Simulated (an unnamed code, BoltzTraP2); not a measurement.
# Ca2AsI: band edges, effective masses and transport

Aim: where do the bands of Ca2AsI have their extrema, how heavy are electrons and holes, and what Seebeck coefficient follows?

Main program and level: unnamed code; DFT LDA, scalar-relativistic, plane waves, PAW.

**1. The starting structure**

The structure is trigonal, space group R-3m (No. 166). The conventional cell has a = 4.397 Å, b = 4.397 Å, c = 22.290 Å, α = 90.00°, β = 90.00°, γ = 120.00°. Nearest to Ca lie 3 As at 2.92 Å and 3 I at 3.41 Å. Nearest to As lie 6 Ca at 2.92 Å. Nearest to I lie 6 Ca at 3.41 Å. Farther neighbours and most contacts between anions are not listed.

**2. A first look on a coarse mesh**

A coarse mesh with broad smearing shows cheaply whether there is a gap and how far the cell is from rest. The later settings follow from it.

Input file input.yaml:

```yaml
crystal:
  lattice:
    - [2.1985, 1.269305, 7.43]
    - [-2.1985, 1.269305, 7.43]
    - [0.0, -2.538609, 7.43]
  atoms:
    - { symbol: Ca, position: [0.2313, 0.2313, 0.2313] }
    - { symbol: Ca, position: [0.7687, 0.7687, 0.7687] }
    - { symbol: As, position: [0.5, 0.5, 0.5] }
    - { symbol: I, position: [1.0, 0.0, 0.0] }
kpoints:
  mp_grid: { grid: [6, 6, 6] }
hamiltonian:
  xc: lda
scf:
  occupations: { method: gaussian, width: 0.1 }
output:
  forces: true
  stress: true
  eigenvalues: true
```

Launch:

```sh
$ dft run input.yaml --threads 2 --pin off --max-ram 5120MiB --backend cpu --events-out ev --progress --plain --runs-dir out
```

Numbers of over 12 decimals in the logs are rounded to 6 here.

Output:

```text
basis.fft_grid_basis auto: the FFT boxes are laid along the combinations [[1, 0, -1], [0, 1, -1], [0, 0, 1]] of the cell's own vectors, 4.397, 4.397 and 7.852 Å long. The dense box has 30×30×54 points. Along the cell's own vectors, as sized, it would have 54×54×54, 3.24 times as many. Of the 12 symmetry operations that the crystal satisfies within crystal.symmetry.tolerance (time reversal apart; of a slab, those that [...]
Engine: dft, x86_64-unknown-linux-gnu
Pseudopotentials: kind: paw
Pseudopotential: Ca, paw, valence charge 10, recommended cutoff 420 eV (normal), Ca.paw
Pseudopotential: As, paw, valence charge 15, recommended cutoff 420 eV (normal), As.paw
Pseudopotential: I, paw, valence charge 17, recommended cutoff 420 eV (normal), I.paw
Functional definition: SPW92
  exchange = slater_x
  correlation = pw_c
Crystal: 4 atoms, lattice volume = 124.403 Å³
Basis set: ecut = 420 eV, 2437 PW (Γ), FFT grids on a1−a3, a2−a3, a3
Bands: 32, of which v1, the nominal top of the filled ones, is band 26 counted from 1 (25 counted from 0)
Symmetry: 12 space group operations
Space group: R-3m (ITA 166), of the structure as read, at distance tolerance 5.0e-5 Å
k-points: 32 of 216
Non-local potential: Ca, projectors of the file, l = 0: 3, l = 1: 2, l = 2: 2
Non-local potential: As, projectors of the file, l = 0: 2, l = 1: 2, l = 2: 3, l = 3: 1
Non-local potential: I, projectors of the file, l = 0: 2, l = 1: 2, l = 2: 2, l = 3: 2
PAW form: soft (Blöchl's): semilocal exchange-correlation on the pseudo side does not see the compensation charge
PAW frozen core: Ca, regenerated for the run's functional, and the local potential with it (the file was generated under x = pbe(κ = 0.804, μ = 0.219515), c = pbe(β = 0.066725))
PAW frozen core: As, regenerated for the run's functional, and the local potential with it (the file was generated under x = pbe(κ = 0.804, μ = 0.219515), c = pbe(β = 0.066725))
PAW frozen core: I, regenerated for the run's functional, and the local potential with it (the file was generated under x = pbe(κ = 0.804, μ = 0.219515), c = pbe(β = 0.066725))
PAW one-centre angular grid: Ca, 110 points (default); XC on 64 Gauss nodes
PAW one-centre angular grid: As, 590 points (default); XC on 64 Gauss nodes
PAW one-centre angular grid: I, 590 points (default); XC on 64 Gauss nodes
Initial density: superposition of atomic densities (neutral atoms: chi_scale 0, normalization atom), corrected by the library's trained network
Initial wavefunctions: pseudopotential atomic-orbital guess
Functional: x = slater, c = lda
SCF iter   1: F=—  HF=-15680.554247 eV  |F-HF|=—  |Δ(HF+E_count)|=         —  Δρ=4.40e-3  dr2=1.20e-2  ethr=1.77e-3  ⟨swp⟩=9.6  Hψ=5943  notcnv=0
preconditioner: auto → Resta (q_TF=auto, 2.359 Å⁻¹)  ε∞=4.0  [insulator: Δε(μ)=1.452 eV  Ē_g=7.735 eV  σ=0.100 eV  W_gap=1.00  n_scr=28 (ndim 8)  ℏωp=13.3 eV  f_vac=0.009  D(μ)=0.00/eV (n_scr^D=0)  ε∞_Penn≈4.0]
SCF iter   2: F=—  HF=-15680.552409 eV  |F-HF|=—  |Δ(HF+E_count)|=   1.84e-3  Δρ=2.45e-3  dr2=4.27e-3  ethr=2.30e-5  ⟨swp⟩=2.2  Hψ=1542  notcnv=0  defer=4
SCF iter   3: F=—  HF=-15680.551992 eV  |F-HF|=—  |Δ(HF+E_count)|=   4.16e-4  Δρ=3.77e-4  dr2=1.41e-4  ethr=8.22e-6  ⟨swp⟩=2.5  Hψ=1572  notcnv=0  defer=1
automatic band count: iteration 3 solves 31 bands in place of 32: the levels show a gap, and the empty bands left out lie too high to hold charge; the band table lists the bands solved (type scf.n_extra_bands for more)
SCF iter   4: F=—  HF=-15680.551954 eV  |F-HF|=—  |Δ(HF+E_count)|=   3.86e-5  Δρ=1.01e-4  dr2=1.10e-5  ethr=2.70e-7  ⟨swp⟩=2.0  Hψ=1760  notcnv=0  defer=1
SCF iter   5: F=—  HF=-15680.551956 eV  |F-HF|=—  |Δ(HF+E_count)|=   2.44e-6  Δρ=3.15e-5  dr2=1.75e-6  ethr=2.12e-8  ⟨swp⟩=2.0  Hψ=1577  notcnv=0  defer=1
SCF iter   6: F=—  HF=-15680.551956 eV  |F-HF|=—  |Δ(HF+E_count)|=   3.28e-7  Δρ=1.50e-5  dr2=2.26e-7  ethr=3.37e-9  ⟨swp⟩=2.0  Hψ=1579  notcnv=0  defer=1
SCF iter   7: F=-15680.551956 eV  HF=-15680.551956 eV  |F-HF|=1.91e-9  |Δ(HF+E_count)|=   7.09e-8  Δρ=3.44e-6  dr2=1.99e-8  ethr=1.92e-10  ⟨swp⟩=8.7  Hψ=4280  notcnv=0
SCF 1 converged in 7 iterations: F = -15680.551956 eV  dr2 = 1.99e-8
  greatest PAW one-centre occupation: 1.000 electrons in one spin orbital (limit 2), on the I atom at site 3 (counted from 0), in its partial waves of l = 2
SCF converged after 7 iterations
Free energy (F): -15680.551956 eV
Harris-Foulkes:  -15680.551956 eV  (|F-HF|=1.91e-9)
Internal energy: -15680.551956 eV  (E = F + TS)
E sigma→0 (E₀):  -15680.551956 eV
Fermi energy:    7.348994 eV
--- Per-component energies (eV) ---
  E_band       = -929.005167
  E_kinetic    = 848.952781
  E_local      = -5500.493095  (includes V_loc(G=0)·N_el)
  E_nonlocal   = -616.765341
  E_hartree    = 2607.365824
  E_xc         = -477.540366
  E_vxc        = -549.394313  (∫ρ·V_xc dr)
  E_paw        = -8046.866701  (= ΣΔE_a)
  E_vpaw       = -326.038889  (= ΣTr[D̂ρ^β])
  E_aug_tail   = 0.000078  (compensation charges beyond the density's cutoff)
  E_ewald      = -4498.627913
  E_core_change = 3.422777  (= ΣΔE_core)
  E_smearing   = -0.000000  (= −TS)
  E_closure    = 0.000000  (closes the sum)
  Σ components = -15680.551956   (vs F -15680.551956, Δ=0.00e0)
--- Forces (eV/Å), atoms counted from 1 ---
  atom   1  Ca    -0.00000000    -0.00000000    -0.10501184
  atom   2  Ca     0.00000000     0.00000000     0.10501184
  atom   3  As    -0.00000000     0.00000000     0.00000000
  atom   4  I      0.00000000    -0.00000000     0.00000000
  max |Σ_I F_I| component: 1.39e-17 eV/Å
--- Stress (GPa, compression-positive) ---
       -3.141420       0.000000      -0.000000
        0.000000      -3.141420       0.000000
       -0.000000       0.000000      -2.695845
  P = ⅓ Tr σ = -2.9929 GPa (-29.929 kbar)
--- Band table (eV; the first three rows and the last of 32) ---
  k-point 0: bands = [... 22 lower, 4.2124, 6.1271, 6.6219, 6.6219, 8.5806, 9.5105, 9.5105, 9.6489, ... 1 higher]
  k-point 1: bands = [... 22 lower, 4.1003, 5.8410, 6.0563, 6.5191, 9.1350, 9.4560, 9.9254, 9.9409, ... 1 higher]
  k-point 2: bands = [... 22 lower, 3.8880, 5.0025, 5.9054, 6.3765, 8.8389, 9.5929, 10.0227, 10.5031, ... 1 higher]
  k-point 31: bands = [... 22 lower, 4.2517, 5.0125, 6.4531, 6.4531, 8.9060, 9.7864, 9.7864, 10.0234, ... 1 higher]
```

Elapsed: 3.6 s, on 2 threads of Intel Xeon Platinum 8375C at 2.90GHz (Ice Lake), shared host; peak memory 0.48 GiB; 5.8 s of CPU time.

Numbers from this step:

```yaml
free_energy: -15680.5520 eV
pressure: -2.993 GPa
energy_per_atom: -3920.1380 eV
volume_per_atom: 31.10 Å³
vbm_k: 0, 0, 0
cbm_k: 0, -0.5, -0.5
gap_on_the_ground_state_mesh: 1.457 eV
direct_gap_on_the_ground_state_mesh: 1.753 eV
```

Force by atom:

```tsv
atom	x (eV/Å)	y (eV/Å)	z (eV/Å)	size
Ca1	0.000	0.000	-0.105	0.105
Ca2	0.000	0.000	0.105	0.105
As3	0.000	0.000	0.000	0.000
I4	0.000	0.000	0.000	0.000
```

The cell starts stretched (-3.0 GPa), and the mesh shows a gap of 1.46 eV.

**3. Relaxation**

Band edges move by tens of meV for each per cent of volume, so cell and ions are relaxed before anything is read from the bands.

input.yaml, the sections that differ from step 2:

```yaml
kpoints:
  mp_grid: { grid: [9, 9, 9] }
scf:
  occupations: { method: gaussian, width: 0.02 }
output:
  forces: true
  stress: true
  eigenvalues: true
  write_density: true
  write_potential: true
  elf: true
  volumetric_format: npy
relax:
  adjacent_minimum: "off"
  f_tol: 0.005
  max_steps: 80
  cell: { stress_tol: 0.05 }
# crystal, hamiltonian: as in step 2
```

Output:

```text
[...]
Crystal: 4 atoms, lattice volume = 124.403 Å³
Basis set: ecut = 420 eV, 2437 PW (Γ), FFT grids on a1−a2, a2, −a2+a3
Bands: 32, of which v1, the nominal top of the filled ones, is band 26 counted from 1 (25 counted from 0)
Symmetry: 12 space group operations
[...]
k-points: 85 of 729
[...]
SCF iter   1: F=—  HF=-15680.555614 eV  |F-HF|=—  |Δ(HF+E_count)|=         —  Δρ=4.41e-3  dr2=1.21e-2  ethr=1.77e-3  ⟨swp⟩=10.3  Hψ=16309  notcnv=0  defer=1
[...]
SCF iter   7: F=-15680.553016 eV  HF=-15680.553016 eV  |F-HF|=5.82e-10  |Δ(HF+E_count)|=   9.31e-8  Δρ=3.37e-6  dr2=1.84e-8  ethr=1.92e-10  ⟨swp⟩=15.2  Hψ=20569  notcnv=0
SCF 1 converged in 7 iterations: F = -15680.553016 eV  dr2 = 1.84e-8
[...]
relax step   1: F+E_penalty+E_count = -15680.55301551 eV  Δ(F+E_penalty+E_count) = +0.000e0 eV  max|allowed force component| = 1.032e-1 eV/Å  Δτ_max = 0.0000 Å  P = -2.996 GPa  Ω = 124.403 Å³  (7 SCF iters, dr2 threshold 1.00e-7 eV, accepted)
Crystal: 4 atoms, lattice volume = 114.514 Å³
Basis set: ecut = 420 eV, 2221 PW (Γ), FFT grids on a1−a2, a2, −a2+a3
[...]
iter 1 solved again at ethr=3.02e-4 eV; its pass at ethr=3.10e-3 eV (dr2=1.57e-1 eV) is discarded
[...]
SCF iter   7: F=-15680.638383 eV  HF=-15680.638384 eV  |F-HF|=4.70e-8  |Δ(HF+E_count)|=   3.80e-7  Δρ=7.29e-6  dr2=8.88e-8  ethr=7.69e-10  ⟨swp⟩=17.1  Hψ=25196  notcnv=0
SCF 2 converged in 7 iterations: F = -15680.638383 eV  dr2 = 8.88e-8
  Residual-converged pass: ⟨swp⟩=1.0  Hψ=3061  notcnv=0  max |occ|·‖R‖ = 7.1e-9 eV (tolerance 1.0e-8 eV)  dr2=8.88e-8  dr2_onsite=6.43e-8  max |Δocc| = 0.0e0
relax step   2: F+E_penalty+E_count = -15680.63838346 eV  Δ(F+E_penalty+E_count) = -8.537e-2 eV  max|allowed force component| = 4.081e-1 eV/Å  Δτ_max = 0.0252 Å  P = +0.318 GPa  Ω = 114.514 Å³  energy of the carried Pulay correction = +1.068e-3 eV  (7 SCF iters, dr2 threshold 4.00e-7 eV, accepted)
Crystal: 4 atoms, lattice volume = 109.601 Å³
Basis set: ecut = 420 eV, 2113 PW (Γ), FFT grids on a1−a2, a2, −a2+a3
[...]
SCF iter   7: F=-15680.587404 eV  HF=-15680.587404 eV  |F-HF|=6.43e-8  |Δ(HF+E_count)|=   2.51e-7  Δρ=6.63e-6  dr2=6.62e-8  ethr=7.69e-10  ⟨swp⟩=13.7  Hψ=23493  notcnv=0
SCF 3 converged in 7 iterations: F = -15680.587404 eV  dr2 = 6.62e-8
[...]
relax step   3: F+E_penalty+E_count = -15680.58740377 eV  Δ(F+E_penalty+E_count) = +5.098e-2 eV  max|allowed force component| = 6.639e-1 eV/Å  Δτ_max = 0.1489 Å  P = +0.761 GPa  Ω = 109.601 Å³  energy of the carried Pulay correction = +1.632e-3 eV  (7 SCF iters, dr2 threshold 4.00e-7 eV, rejected (line search))
[...]
relax step   4: F+E_penalty+E_count = -15680.65942173 eV  Δ(F+E_penalty+E_count) = -2.104e-2 eV  max|allowed force component| = 4.775e-3 eV/Å  Δτ_max = 0.0537 Å  P = -0.147 GPa  Ω = 114.078 Å³  energy of the carried Pulay correction = +1.117e-3 eV  (10 SCF iters, accepted)
[...]
relax step   5: F+E_penalty+E_count = -15680.65967475 eV  Δ(F+E_penalty+E_count) = -2.530e-4 eV  max|allowed force component| = 1.147e-3 eV/Å  Δτ_max = 0.0017 Å  P = +0.011 GPa  Ω = 113.610 Å³  energy of the carried Pulay correction = +1.170e-3 eV  (6 SCF iters, dr2 threshold 7.00e-8 eV, accepted)
[...]
SCF iter   6: F=-15680.658608 eV  HF=-15680.658608 eV  |F-HF|=3.64e-12  |Δ(HF+E_count)|=  3.64e-12  Δρ=6.28e-8  dr2=6.57e-12  ethr=1.00e-12  ⟨swp⟩=7.0  Hψ=14400  notcnv=0
SCF 6 converged in 6 iterations: F = -15680.658608 eV  dr2 = 6.57e-12
relax step   6: F+E_penalty+E_count = -15680.65860776 eV  Δ(F+E_penalty+E_count) = +1.067e-3 eV  max|allowed force component| = 1.112e-3 eV/Å  Δτ_max = 0.0000 Å  P = +0.008 GPa  Ω = 113.610 Å³  stress off target by 1.41e-2 GPa  SCF on the basis re-selected at this cell (its energy is not comparable with the rows above)  (6 SCF iters)
basis re-selected at this cell: Δ(F+E_penalty+E_count) = +1.067e-3 eV, ΔP = -0.003 GPa vs the last step (what re-selecting the basis moved, of the pressure what is left beyond the Pulay correction that the steps carried, after the strain that the cell walked since its last selection, with what the two solves' SCF thresholds leave and, on support functions, any second-order correction that the steps lacked; it is no m [...]
SCF converged after 6 iterations
Free energy (F): -15680.658608 eV
[...]
Internal energy: -15680.658608 eV  (E = F + TS)
E sigma→0 (E₀):  -15680.658608 eV
Fermi energy:    8.311634 eV
[...]
--- Forces (eV/Å), atoms counted from 1 ---
  atom   1  Ca     0.00000000    -0.00000000    -0.00111249
  atom   2  Ca     0.00000000     0.00000000     0.00111249
  atom   3  As    -0.00000000    -0.00000000     0.00000000
  atom   4  I      0.00000000     0.00000000     0.00000000
  max |Σ_I F_I| component: 1.26e-29 eV/Å
--- Stress (GPa, compression-positive) ---
        0.014053       0.000000       0.000000
        0.000000       0.014053      -0.000000
        0.000000      -0.000000      -0.005242
  P = ⅓ Tr σ = 0.0076 GPa (0.076 kbar)
--- Band table (eV; the first three rows and the last of 85) ---
  k-point 0: bands = [... 22 lower, 5.0609, 7.1437, 7.6874, 7.6874, 9.9249, 10.5252, 10.5252, 10.6288, ... 2 higher]
  k-point 1: bands = [... 22 lower, 5.0010, 7.0549, 7.2547, 7.6222, 10.2563, 10.5324, 10.7651, 10.8098, ... 2 higher]
  k-point 2: bands = [... 22 lower, 4.8532, 6.5273, 6.9406, 7.5000, 10.0341, 10.7911, 10.9896, 11.3270, ... 2 higher]
  k-point 84: bands = [... 22 lower, 5.0409, 6.1028, 7.2765, 7.4549, 10.1078, 10.8243, 10.9416, 10.9755, ... 2 higher]
--- Relaxed structure (5 steps of the walk, 4 accepted, 1 SCFs on fresh bases) ---
  F+E_penalty+E_count = -15680.65860776 eV   max|allowed force component| = 1.112e-3 eV/Å   (the final SCF, on the basis selected at the relaxed cell)
  cell:  # Å, volume = 113.6098 Å³
    - [2.133365, 1.231699, 7.206008]
    - [-2.133365, 1.231699, 7.206008]
    - [0, -2.463398, 7.206008]
  atoms:
    - { symbol: Ca, position: [0.232652, 0.232652, 0.232652] }
    - { symbol: Ca, position: [0.767348, 0.767348, 0.767348] }
    - { symbol: As, position: [0.5, 0.5, 0.5] }
    - { symbol: I, position: [1.0, 0.0, -5.551115123125783e-17] }
```

Wall time 45 s (2 threads); peak memory 0.65 GiB; 88 s of CPU time.

Step by step:

```tsv
step	energy less that of the first step (eV)	largest force component (eV/Å)	pressure (GPa)	volume (Å³)
1	0.0000	0.1032	-3.00	124.40
2	-0.0854	0.4081	0.32	114.51
3	-0.0344	0.6639	0.76	109.60
4	-0.1064	0.0048	-0.15	114.08
5	-0.1067	0.0011	0.01	113.61
6*	-0.1056	0.0011	0.01	113.61
```

Relaxation steps marked * repeat the geometry before them on a plane-wave basis chosen anew for their cell, so energy and pressure can jump there. Relaxation step 3 was tried and not accepted.

Forces are held to the 12 operations that the run works with; a distortion that breaks them can't arise in this run.

```tsv
conventional cell, symmetrised	before	after	change
a (Å)	4.397	4.267	-3.0 %
b (Å)	4.397	4.267	-3.0 %
c (Å)	22.290	21.618	-3.0 %
volume (Å³/atom)	31.10	28.40	-8.7 %
```

The atoms that moved most (Å, as changes of fractional coordinates times the final cell):

```tsv
atom	dx	dy	dz	length
Ca1	0.000	0.000	0.029	0.029
Ca2	0.000	0.000	-0.029	0.029
```

Final coordinates:

```xyz
4
Lattice="2.1334 1.2317 7.2060 -2.1334 1.2317 7.2060 0.0000 -2.4634 7.2060" Properties=species:S:1:pos:R:3 pbc="T T T"
Ca    0.0000    0.0000    5.0295
Ca    0.0000    0.0000   16.5885
As    0.0000    0.0000   10.8090
I     2.1334    1.2317    7.2060
```

Numbers from this step:

```
free energy                         : -15680.6586 eV
pressure                            : 0.007621 GPa
energy per atom                     : -3920.1647 eV
volume per atom                     : 28.40 Å³
CBM k                               : 0.1111, -0.4444, -0.4444
gap on the ground-state mesh        : 1.249 eV
direct gap on the ground-state mesh : 1.576 eV
```

Valence density in the ac plane of the conventional cell at fractional y = 0.000, with atoms of Ca and As and I within 0.2 Å of it. It is the smooth field of the valence electrons, not physical close to the nuclei.

Ten steps, logarithmic in the rise over the least value, from '_' (0 e/Å³) to '@' (15 e/Å³), each cell a mean:
```
%%##==--..________..::--**%%
::......______________......
__________........__________
________....::::......______
====::..................--==
%%##++::..__________..==**##
==--::..______________..--==
________....::::......______
________....::::....________
____________________________
::::....____________......::
@@%%++::....______..::--**@@
%%##==::....______..::--++%%
......________________......
____________....____________
________....::::::....______
________......::....________
++++--..______________::==++
####++::..__________..--**##
--::....................::--
________......::......______
____________......__________
::::::..____________....::::
@@%%++--::..______..::==**%%
```
Columns run along a (4.3 Å), rows up along c (21.6 Å), edges of the conventional cell, whose origin can differ from the input's. Atoms in or near the plane, at fractional coordinates: Ca at (0.00, 0.23), Ca at (0.00, 0.77), As at (0.00, 0.50), I at (0.00, 0.00).

Electrostatic potential energy in the ac plane of the conventional cell at fractional y = 0.000, with atoms of Ca and As and I within 0.2 Å of it. With pseudopotentials it is smooth inside the atoms' cores, unlike the true potential.

Ten even steps from '0' (-26 eV) to '9' (12 eV), each cell a mean:
```
65468999997546
88999988999988
99999888899999
99999999999999
45789999999864
00168999997400
45789999998764
99999888899999
99999888899999
99999988899999
88999888899998
87579999998668
76689999999767
99999888899999
99999988899999
99999888899999
99999988899999
23578999998743
00268999997400
66899999999876
99999998999999
99999888899999
77899999999887
76458999997447
```
Columns run along a (4.3 Å; values clipped at the 3rd and 97th percentile), rows up along c (21.6 Å), edges of the conventional cell, whose origin can differ from the input's. Atoms in or near the plane, at fractional coordinates: Ca at (0.00, 0.23), Ca at (0.00, 0.77), As at (0.00, 0.50), I at (0.00, 0.00).

ELF in the ac plane of the conventional cell at fractional y = 0.000, with atoms of Ca and As and I within 0.2 Å of it. It is the smooth field of the valence electrons, not physical close to the nuclei.

Ten even steps from '0' (0.03) to '9' (0.84), each cell a mean:
```
55787410268765
66542000012456
00011111111100
00246777765310
54224788763235
99830133211699
55311233321145
00146888875200
00136788875200
22101111110112
87752000013678
35787411268864
46786310257875
77641000002567
11011222221001
00146888875200
00136788875200
76410122210257
99831244311699
33225788864123
00245566655310
11000000000011
77653100024677
44688510378754
```
Columns run along a (4.3 Å), rows up along c (21.6 Å), edges of the conventional cell, whose origin can differ from the input's. Atoms in or near the plane, at fractional coordinates: Ca at (0.00, 0.23), Ca at (0.00, 0.77), As at (0.00, 0.50), I at (0.00, 0.00).

**4. Relaxing the structure**

This relaxation starts from the cell in which the run before ended, with a plane-wave basis chosen for that cell.

input.yaml, the sections that differ from step 3:

```yaml
crystal:
  lattice:
    - [2.1333652197, 1.2316991455, 7.2060079084]
    - [-2.1333652197, 1.2316991455, 7.2060079084]
    - [0.0, -2.4633978061, 7.2060079912]
  atoms:
    - { symbol: Ca, position: [0.2326522509, 0.2326522509, 0.2326522509] }
    - { symbol: Ca, position: [0.7673477491, 0.7673477491, 0.7673477491] }
    - { symbol: As, position: [0.5, 0.5, 0.5] }
    - { symbol: I, position: [1.0, 0.0, 0.0] }
output:
  forces: true
  stress: true
  eigenvalues: true
# kpoints, hamiltonian, scf, relax: as in step 3
```

Output:

```text
[...]
Crystal: 4 atoms, lattice volume = 113.610 Å³
Basis set: ecut = 420 eV, 2209 PW (Γ), FFT grids on a1−a3, a2−a3, a3
Bands: 32, of which v1, the nominal top of the filled ones, is band 26 counted from 1 (25 counted from 0)
Symmetry: 12 space group operations
[...]
k-points: 85 of 729
[...]
cell:  # Å, volume = 113.6098 Å³
    - [2.133365, 1.231699, 7.206008]
    - [-2.133365, 1.231699, 7.206008]
    - [0.0, -2.463398, 7.206008]
  atoms:
    - { symbol: Ca, position: [0.232652, 0.232652, 0.2326522509] }
    - { symbol: Ca, position: [0.767348, 0.767348, 0.767348] }
    - { symbol: As, position: [0.5, 0.5, 0.500000] }
    - { symbol: I, position: [1.0, 5.551115123125783e-17, -5.551115123125783e-17] }
[key lines of the parts left out:]
SCF converged after 5 iterations
Free energy (F): -15680.658608 eV
Fermi energy:    8.311635 eV
P = ⅓ Tr σ = 0.0076 GPa (0.076 kbar)
```

It took 12 s on 2 threads; peak memory 0.62 GiB; 22 s of CPU time.

Little changed from the start: no atom moved by 0.005 Å and no cell edge by 0.1 %.

[end of part 1 of 3]

[Launcher and loader lines and one remark on files are left out of these logs.]

[Logs are printed without paths, hosts, clocks, repeated set-up lines and the standing remarks that a program may print on its own settings, such as how far it seeks lower states.]

[Hosts, paths, dates, database ids (printed as entryN), source tags and the programs' standing remarks are cut or masked in the printed files.]
